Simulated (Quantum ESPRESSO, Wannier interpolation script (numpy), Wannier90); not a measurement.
# Berry curvature and Hall response of MnAu, part 2 of 3

How large a transverse current does the Berry curvature of MnAu drive, and how does it follow the filling?

Quantum ESPRESSO and Wannier90; PBE, plane waves, spinors with spin–orbit coupling; Wannier interpolation.

So far. Step 2 (Self-consistent run): The run ends ferromagnetic, in the typed pattern.

## Step 7: Check of the interpolation

Level of this step: PBE plane-wave DFT on spinors with spin-orbit coupling, PseudoDojo norm-conserving fully relativistic potentials; Wannier interpolation (Wannier90).

Before any sum the model is held against the path.

The input, w.win:

```
(the same file with)
geninterp = true
```

The run is started by

```bash
OMP_NUM_THREADS=1 postw90.x w > geninterp.out
```

The log of the run:

```text
[excerpt: banners, tables of k-points and intermediate centres left out]
                                    SYSTEM
                                    ------
                              Lattice Vectors (Ang)
                    a_1     3.188725   0.000000   0.000000
                    a_2     0.000000   3.188725   0.000000
                    a_3     0.000000   0.000000   3.309863
                   Unit Cell Volume:      33.65458  (Ang^3)
                        Reciprocal-Space Vectors (Ang^-1)
                    b_1     1.970438   0.000000   0.000000
                    b_2     0.000000   1.970438   0.000000
                    b_3     0.000000   0.000000   1.898322
 *----------------------------------------------------------------------------*
 |   Site       Fractional Coordinate          Cartesian Coordinate (Ang)     |
 +----------------------------------------------------------------------------+
 | mn   1   0.50000   0.50000   0.50000   |    1.59436   1.59436   1.65493    |
 | au   1   0.00000   0.00000   0.00000   |    0.00000   0.00000   0.00000    |
 *----------------------------------------------------------------------------*
 *-------------------------------- POSTW90 -----------------------------------*
 |  Number of Wannier Functions               :                36             |
 |  Number of electrons per state             :                 1             |
 |  Scissor shift applied to conduction bands :             0.000             |
 |  Number of valence bands                   :       not defined             |
 |  Fermi energy (eV)                         :             0.000             |
 |  Output verbosity (1=low, 5=high)          :                 1             |
 |  Timing Level (1=low, 5=high)              :                 1             |
[... cut ...]
 *----------------------------------------------------------------------------*
 *----------------------------------------------------------------------------*
 *------------------------Generic Band Interpolation--------------------------*
 |  Compute Properties at given k-points      :                 T             |
 |  Calculate band gradients                  :                 F             |
 |  Write data into a single file             :                 T             |
 *----------------------------------------------------------------------------*
 *---------------------------------- K-MESH ----------------------------------*
 +----------------------------------------------------------------------------+
 |                    Distance to Nearest-Neighbour Shells                    |
 |                    ------------------------------------                    |
 |          Shell             Distance (Ang^-1)          Multiplicity         |
 |          -----             -----------------          ------------         |
 +----------------------------------------------------------------------------+
 | The b-vectors are chosen automatically                                     |
 | The following shells are used:                       1,  2                 |
 +----------------------------------------------------------------------------+
 |                        Shell   # Nearest-Neighbours                        |
 |                        -----   --------------------                        |
 |                          1               2                                 |
 |                          2               4                                 |
 +----------------------------------------------------------------------------+
 | Completeness relation is fully satisfied [Eq. (B1), PRB 56, 12847 (1997)]  |
 +----------------------------------------------------------------------------+
 |                  b_k Vectors (Ang^-1) and Weights (Ang^2)                  |
 |                  ----------------------------------------                  |
 |            No.         b_k(x)      b_k(y)      b_k(z)        w_b           |
 |            ---        --------------------------------     --------        |
 +----------------------------------------------------------------------------+
 |                           b_k Directions (Ang^-1)                          |
 |                           -----------------------                          |
 |            No.           x           y           z                         |
 |            ---        --------------------------------                     |
 +----------------------------------------------------------------------------+
 Reading restart information from file w.chk :
 written on   at 21:50:23 ... done
 *---------------------------------------------------------------------------*
 |                      Generic Band Interpolation routines                  |
 *---------------------------------------------------------------------------*
 |                                All done.                                  |
 *---------------------------------------------------------------------------*
 *===========================================================================*
 *===========================================================================*
 All done: postw90 exiting
```

Wannier model against the run's bands. Electronic bands along the path, in eV, zero at the Fermi level; # counts the bands kept:

| point | #14 | #15 | #16 | #17 | #18 | #19 | #20 | #21 |
| --- | --- | --- | --- | --- | --- | --- | --- | --- |
| Γ | -1.69 | -1.52 | 0.89 | 1.05 | 1.87 | 1.93 | 1.97 | 5.89 |
| halfway | -2.27 | -1.94 | 0.57 | 0.71 | 1.03 | 1.22 | 1.71 | 2.13 |
| X | -2.39 | -1.92 | -1.83 | -1.40 | 0.18 | 0.53 | 0.74 | 1.50 |
| halfway | -1.82 | -1.66 | -1.48 | -1.12 | 0.78 | 0.88 | 1.32 | 1.72 |
| M | -1.15 | -1.04 | -0.84 | -0.48 | -0.11 | 1.44 | 1.89 | 1.97 |
| halfway | -2.42 | -1.53 | 0.42 | 0.76 | 0.97 | 1.04 | 1.90 | 3.18 |
| Γ | -1.69 | -1.52 | 0.89 | 1.05 | 1.87 | 1.93 | 1.97 | 5.89 |
| halfway | -2.17 | -1.97 | 0.46 | 0.51 | 1.03 | 1.30 | 1.49 | 1.76 |
| Z | -2.35 | -2.33 | -2.27 | -1.68 | 0.10 | 0.69 | 0.83 | 1.58 |
| halfway | -1.86 | -1.78 | -1.70 | -1.34 | 0.74 | 0.76 | 1.44 | 1.76 |
| R | -1.30 | -1.25 | -1.24 | -0.49 | -0.47 | 1.21 | 1.91 | 1.97 |

The same for DFT:

| point | #14 | #15 | #16 | #17 | #18 | #19 | #20 | #21 |
| --- | --- | --- | --- | --- | --- | --- | --- | --- |
| Γ | -1.69 | -1.52 | 0.89 | 1.05 | 1.87 | 1.93 | 1.97 | 5.01 |
| X | -2.39 | -1.92 | -1.83 | -1.40 | 0.18 | 0.53 | 0.74 | 1.50 |
| M | -1.15 | -1.04 | -0.84 | -0.48 | -0.11 | 1.44 | 1.89 | 1.97 |
| Γ | -1.69 | -1.52 | 0.89 | 1.05 | 1.87 | 1.93 | 1.97 | 5.01 |
| Z | -2.35 | -2.33 | -2.27 | -1.68 | 0.10 | 0.69 | 0.83 | 1.58 |
| R | -1.30 | -1.25 | -1.24 | -0.49 | -0.47 | 1.21 | 1.91 | 1.97 |

Numbers from this step:

```yaml
miss_along_the_path_near_the_fermi_energy_r_m_s: 0.0144 eV
miss_along_the_path_near_the_fermi_energy_largest: 0.0842 eV
```

## Step 8: Hall conductivity by postw90

postw90 sums the same curvature point by point at zero temperature, here on a coarse mesh as a check of size and sign.

The input, w.win:

```
(the same file with)
berry = true
berry_task = ahc
berry_kmesh = 16 16 16
fermi_energy_min = 16.0997
fermi_energy_max = 18.0997
fermi_energy_step = 0.1
```

The run is started by

```bash
OMP_NUM_THREADS=1 mpirun -n 4 postw90.x w > ahc.out
```

The log of the run:

```text
[excerpt: banners, tables of k-points and intermediate centres left out]
                                    SYSTEM
                                    ------
                              Lattice Vectors (Ang)
                    a_1     3.188725   0.000000   0.000000
                    a_2     0.000000   3.188725   0.000000
                    a_3     0.000000   0.000000   3.309863
                   Unit Cell Volume:      33.65458  (Ang^3)
                        Reciprocal-Space Vectors (Ang^-1)
                    b_1     1.970438   0.000000   0.000000
                    b_2     0.000000   1.970438   0.000000
                    b_3     0.000000   0.000000   1.898322
 *----------------------------------------------------------------------------*
 |   Site       Fractional Coordinate          Cartesian Coordinate (Ang)     |
 +----------------------------------------------------------------------------+
 | mn   1   0.50000   0.50000   0.50000   |    1.59436   1.59436   1.65493    |
 | au   1   0.00000   0.00000   0.00000   |    0.00000   0.00000   0.00000    |
 *----------------------------------------------------------------------------*
 *-------------------------------- POSTW90 -----------------------------------*
 |  Number of Wannier Functions               :                36             |
 |  Number of electrons per state             :                 1             |
 |  Scissor shift applied to conduction bands :             0.000             |
 |  Number of valence bands                   :       not defined             |
 |  Fermi energy     :      21 steps from   16.100 to   18.100 eV             |
 |  Output verbosity (1=low, 5=high)          :                 1             |
 |  Timing Level (1=low, 5=high)              :                 1             |
[... cut ...]
 ==========    -0.0000     0.0000  -119.3281
 Fermi energy (ev):   17.0997
  Points triggering refinement:   16( 0.39%)
 AHC (S/cm)       x          y          z
 ==========    -0.0000     0.0000  -452.6490
 Fermi energy (ev):   17.1997
  Points triggering refinement:    8( 0.20%)
 AHC (S/cm)       x          y          z
 ==========    -0.0000    -0.0000  -389.5027
 Fermi energy (ev):   17.2997
  Points triggering refinement:    8( 0.20%)
 AHC (S/cm)       x          y          z
 ==========    -0.0000     0.0000     2.1898
 Fermi energy (ev):   17.3997
  Points triggering refinement:   16( 0.39%)
 AHC (S/cm)       x          y          z
 ==========     0.0000    -0.0000  -891.7847
 Fermi energy (ev):   17.4997
  Points triggering refinement:    0( 0.00%)
 AHC (S/cm)       x          y          z
 ==========    -0.0000     0.0000  -165.4286
 Fermi energy (ev):   17.5997
  Points triggering refinement:   24( 0.59%)
 AHC (S/cm)       x          y          z
 ==========    -0.0000     0.0000  -449.1936
 Fermi energy (ev):   17.6997
  Points triggering refinement:    0( 0.00%)
 AHC (S/cm)       x          y          z
 ==========    -0.0000     0.0000  -306.5288
 Fermi energy (ev):   17.7997
  Points triggering refinement:   16( 0.39%)
 AHC (S/cm)       x          y          z
 ==========    -0.0000     0.0000    48.4169
 Fermi energy (ev):   17.8997
  Points triggering refinement:    0( 0.00%)
 AHC (S/cm)       x          y          z
 ==========    -0.0000     0.0000  -254.2592
 Fermi energy (ev):   17.9997
  Points triggering refinement:    0( 0.00%)
 AHC (S/cm)       x          y          z
 ==========    -0.0000     0.0000  -227.0057
 Fermi energy (ev):   18.0997
  Points triggering refinement:    0( 0.00%)
 AHC (S/cm)       x          y          z
 ==========    -0.0000    -0.0000    72.4848
 *===========================================================================*
 *===========================================================================*
 All done: postw90 exiting
```

T = 0 K, mesh [16, 16, 16]. Anomalous Hall conductivity, xy against shift of the Fermi energy, zero at the Fermi energy typed for the model:

| shift of the Fermi energy (eV) | anomalous Hall conductivity, xy (S/cm) |
| --- | --- |
| -1.000 | -290 |
| -0.900 | -184 |
| -0.800 | -323 |
| -0.700 | -440 |
| -0.600 | -322 |
| -0.500 | -373 |
| -0.400 | -259 |
| -0.300 | -404 |
| -0.200 | 605 |
| -0.100 | -119 |
| 0.000 | -453 |
| 0.100 | -390 |
| 0.200 | 2.2 |
| 0.300 | -892 |
| 0.400 | -165 |
| 0.500 | -449 |
| 0.600 | -306 |
| 0.700 | 48.4 |
| 0.800 | -254 |
| 0.900 | -227 |
| 1.000 | 72.5 |

The scan is centred on the Fermi energy typed for the model. At zero temperature and on this coarse mesh it is a rough check: at zero shift it gives (0, 0, -453) S/cm, and the dense sum at 300 K, made further on, gives (0, 0, -199) at a Fermi energy moved by +26 meV. The two lie far apart, so the check confirms nothing.

(Part 2 of 3 ends here.)

[Logs and program files are shortened in this print: banners, set-up blocks, solver, clock and traceback lines can be left out without a mark of their own.]

[Logs are printed without paths, hosts, clocks, repeated set-up lines and the standing remarks that a program may print on its own settings, such as how far it seeks lower states.]

[Hosts, paths, dates, database ids (printed as entryN), source tags and the programs' standing remarks are cut or masked in the printed files.]

[Where a cell is said to come from a database of computed structures, the database is the Materials Project.]

[Lattice constants of own cells that a recipe calls measured were typed without a cited source.]

[This study's Quantum ESPRESSO runs used version 7.5.]
